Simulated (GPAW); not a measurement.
## Energy-loss spectra of HfS2 at finite momentum

What would EELS show for HfS2 at finite q?

Calculated with GPAW 26.7.0; DFT, PBE, plane-wave PAW (GPAW data sets), scalar-relativistic, RPA, finite momentum transfer.

### 1. Set-up

It takes space group P-3m1 (No. 164, trigonal). Conventional cell: a = 3.640 Å, b = 3.640 Å, c = 6.056 Å, α = 90.00°, β = 90.00°, γ = 120.00°. Hf has 6 S at 2.54 Å nearest. Nearest to S lie 3 Hf at 2.54 Å. Farther neighbours and most contacts between anions are not listed.

### 2. Ground state

The self-consistent density comes first; it also tells whether there is a gap, which decides the occupations and the need for a Drude term.

This step: DFT, PBE, plane-wave PAW (GPAW data sets), scalar-relativistic, ground state (GPAW 26.7.0).

Contents of gs.py:

```python
from ase import Atoms
from ase.dft.bandgap import bandgap
from gpaw import GPAW, PW, FermiDirac

atoms = Atoms(['Hf', 'S', 'S'],
              cell=[[3.639664179986, 0.000000000000, 0.000000000000],
                    [-1.819832089993, 3.152041641112, 0.000000000000],
                    [0.000000000000, 0.000000000000, 6.055562470000]],
              scaled_positions=[[0.000000000000, 0.000000000000, 0.000000000000],
                                [0.333333333333, 0.666666666667, 0.236047950000],
                                [0.666666666667, 0.333333333333, 0.763952050000]],
              pbc=[True, True, True])
atoms.calc = GPAW(mode=PW(500), xc='PBE', kpts={'size': (7, 7, 4), 'gamma': True},
                  occupations=FermiDirac(0.05), maxiter=150, txt='gs.txt')
print('energy (eV)', atoms.get_potential_energy())
print('Fermi level (eV)', atoms.calc.get_fermi_level())
print('valence electrons', atoms.calc.get_number_of_electrons())
print('gap (eV)', bandgap(atoms.calc, output=None)[0])
print('direct gap (eV)', bandgap(atoms.calc, direct=True, output=None)[0])
atoms.calc.write('gs.gpw')
```

Launch:

```
$ OMP_NUM_THREADS=1 python gs.py
```

Numbers of over 12 decimals in the logs are rounded to 6 here.

The program printed:

```text
__  _  _
 | _ |_)|_||  |
 |__||  | ||/\| - 26.7.0

Versions:
  Python: 3.12.14
  ASE:    3.29.0
  Numpy:  2.5.5
  Scipy:  1.18.1
  Libxc:  7.0.0

Input parameters:
  mode=PW(ecut=500.0),
  kpts=MonkhorstPack(size=(7, 7, 4), gamma=True),
  maxiter=150,
  occupations=Occupations(name='fermi-dirac', width=0.05, fixmagmom=False),
  xc=XC(name='PBE')

Diagonalizing LCAO Hamiltonian
Converting LCAO to pw mode

            S

[...]
|         17 |        10.393 |     0.000 |
|         18 |        10.717 |     0.000 |

Gap: 1.240 eV
Transition (v -> c):
  (s=0, k=4, n=11, [0.14, 0.00, 0.00]) -> (s=0, k=21, n=12, [0.43, 0.00, 0.50])
Direct/indirect transitions are different
Direct gap: 1.923 eV
Transition at: (s=0, k=10, n=11, [0.29, 0.00, -0.25])

--- standard output ---
energy (eV) -20.414015
Fermi level (eV) 5.424705
valence electrons 24.0
gap (eV) 1.240293
direct gap (eV) 1.922978
[key lines of the parts left out:]
Converged in 9 steps
Free energy:     -20.414015
dipole moment: (-6.613667, -11.455207, -22.007236)  # |e|*Ang
```

Elapsed: 11 s, on 1 thread of Arm Neoverse V2, shared host; peak memory 0.16 GiB.

Read-outs, printed or worked out from the files:

| Item | Value |
| --- | --- |
| energy | -20.41 eV |
| Fermi energy | 5.425 eV |
| gap on the k-mesh | 1.240 eV |
| direct gap on the mesh | 1.923 eV |
| electrons | 24 |

There is a gap, 1.24 eV on this mesh (points off the mesh can give less).

### 3. Bands for the response

The response needs many more empty bands than the density does.

This step: DFT, PBE, plane-wave PAW (GPAW data sets), scalar-relativistic, bands at fixed density (GPAW 26.7.0).

Contents of nscf.py:

```python
from ase.dft.bandgap import bandgap
from gpaw import GPAW, FermiDirac

calc = GPAW('gs.gpw').fixed_density(kpts={'size': (10, 10, 5), 'gamma': True}, nbands=52, convergence={'bands': 46},
                                    occupations=FermiDirac(0.001), txt='nscf.txt')
print('gap (eV)', bandgap(calc, output=None)[0])
print('direct gap (eV)', bandgap(calc, direct=True, output=None)[0])
print('top band over the Fermi level (eV)', min(calc.get_eigenvalues(kpt=k)[45] for k in range(len(calc.get_ibz_k_points()))) - calc.get_fermi_level())
calc.write('full.gpw', mode='all')
```

Launch:

```
$ OMP_NUM_THREADS=1 python nscf.py
```

The program printed:

```text
Diagonalizing LCAO Hamiltonian
Converting LCAO to pw mode
convergence criteria:
- Maximum integral of absolute [eigenst]ate change: 4e-08 eV^2 / valence electron
maximum number of iterations: 150

SCF iterations
|iter     |      energy | eigst |  dens |
|iter:   1||             | +3.56 |       |
|iter:   2||             | +2.25 |       |
|iter:   3||             | +1.28 |       |
[...]
|iter:  11||             | -6.26 |       |
|iter:  12||             | -6.94 |       |
|iter:  13||             | -7.47c|       |
SCF steps: 13
  __  _  _
 | _ |_)|_||  |
 |__||  | ||/\| - 26.7.0

Versions:
  Python: 3.12.14
  ASE:    3.29.0
  Numpy:  2.5.5
  Scipy:  1.18.1
  Libxc:  7.0.0

Input parameters:
  mode=PW(ecut=500.0),
  convergence={'bands': 46},
  gpts=array([20, 20, 32]),
  kpts=MonkhorstPack(size=(10, 10, 5), gamma=True),
  maxiter=150,
  nbands=52,
  occupations=Occupations(name='fermi-dirac', width=0.001, fixmagmom=False),
  parallel={},
  xc=XC(name='PBE')

--- standard output ---
gap (eV) 1.213942
direct gap (eV) 1.956103
top band over the Fermi level (eV) 27.564679
```

It took 75 s on 1 thread; peak memory 0.26 GiB.

Read-outs, printed or worked out from the files:

- gap on the k-mesh: 1.214 eV
- direct gap on the mesh: 1.956 eV

### 4. Loss at finite momentum

The inverse dielectric function at finite momentum is what electrons and inelastic X-rays measure.

This step: DFT, PBE, plane-wave PAW (GPAW data sets), scalar-relativistic, RPA, finite momentum transfer (GPAW 26.7.0).

Contents of eels.py:

```python
import numpy as np
from gpaw.response.df import DielectricFunction

df = DielectricFunction('full.gpw', frequencies={'type': 'nonlinear', 'domega0': 0.03, 'omega2': 8},
                        ecut=60,
                        eta=0.1,
                        nbands=46,
                        txt='df.txt')
for i, q_c in enumerate([[0.1000000000, 0.0000000000, 0.0000000000], [0.2000000000, 0.0000000000, 0.0000000000], [0.5000000000, 0.0000000000, 0.0000000000]]):
    df.get_eels_spectrum(xc='RPA', q_c=np.array(q_c), filename=f'eels_{i}.csv')
```

Launch:

```
$ OMP_NUM_THREADS=1 python eels.py
```

The program printed:

```text
Using integrator: PointIntegrator
NonLinearFrequencyDescriptor(from 0.000 to 93.938 eV, 535 points)
Nonperiodic BCs:  [False False False]
Using integrator: PointIntegrator
NonLinearFrequencyDescriptor(from 0.000 to 93.938 eV, 535 points)
Nonperiodic BCs:  [False False False]

Calculating chi0 body with:
    Ground state adapter containing:
    Number of spins: 1
    Number of kpoints: 500
    Number of irreducible kpoints: 58
    Number of completely occupied states: 12
    Number of partially occupied states: 12

    Linear response parametrization:
    q_c: [0.1, 0.0, 0.0]
    Number of frequency points: 535
    Planewave cutoff: 60.0
    Number of bands: 46
    Number of planewaves: 76
    Broadening (eta): 0.1

Integrating chi0 body.

Symmetries of q_c:
    Direct symmetries (Uq -> q): 2
    Indirect symmetries (TUq -> q): 0
In total 2 allowed symmetries.

275 groups of equivalent kpoints. 45.000000% reduction.

Integral kind: spectral function
```

Run time: 46 s. Hardware: 1 thread; peak memory 0.38 GiB.

Numbers from this step:

```
centre of weight of the strongest loss peak in the window : 20.48 eV
```

The loss function −Im 1/ε(q,E) has structure finer than the step of the table below, so its rows give means over 1 eV, whole bins alone (the curve runs from 0 to 27.5 eV). Peaks (eV: height): q = 0.20 Å⁻¹ 20.2: 2.09; q = 0.40 Å⁻¹ 20.6: 1.99; q = 1.00 Å⁻¹ 15.3: 0.691, 23.7: 1.38.

The momentum lies along (0.87, 0.50, 0.00); shown as far as the bands summed reach, 27 eV. Loss function −Im 1/ε(q,E) against energy loss; means over each step:

```
energy loss (eV)  q = 0.20 Å⁻¹  q = 0.40 Å⁻¹  q = 1.00 Å⁻¹
               1       0.00178       0.00172       0.00172
               2        0.0108        0.0111        0.0108
               3        0.0719        0.0416        0.0246
               4         0.153         0.122        0.0485
               5         0.102         0.122         0.116
               6         0.102         0.107         0.110
               7         0.148         0.151         0.149
               8         0.194         0.169         0.166
               9         0.245         0.221         0.193
              10         0.283         0.299         0.255
              11         0.412         0.425         0.278
              12         0.662         0.560         0.300
              13         0.711         0.610         0.349
              14         0.731         0.715         0.500
              15         0.856         0.873         0.639
              16         0.926         0.891         0.536
              17          1.18          1.07         0.522
              18          1.47          1.28         0.606
              19          1.75          1.44         0.771
              20          2.02          1.81          1.05
              21          1.96          1.88          1.08
              22          1.91          1.81          1.22
              23          1.50          1.58          1.25
              24         0.970          1.16          1.30
              25         0.682         0.808          1.25
              26         0.515         0.607          1.11
```

### 5. Summary of results

| Quantity | Value |
| --- | --- |
| centre of weight of the strongest loss peak in the window (loss at finite momentum, q = 0.20 per Å) | 20.5 eV |

What this shows: At q = 0.20 Å⁻¹ the loss function has distinct maxima near 3.5 eV, 20.2 eV, 20.8 eV and 21.8 eV. Heights and fine structure depend on the k-mesh and the broadening typed. Spin-orbit coupling is left out although heavy atoms are present. The window ends at 27 eV, and stronger loss can lie above it. Excitons are missing, and the PBE gap sets the onset of loss too low as a rule.

[Machine, clock and banner lines and Python warnings are left out of the logs.]

[Logs are printed without paths, hosts, clocks, repeated set-up lines and the standing remarks that a program may print on its own settings, such as how far it seeks lower states.]

[Hosts, paths, dates, database ids (printed as entryN), source tags and the programs' standing remarks are cut or masked in the printed files.]
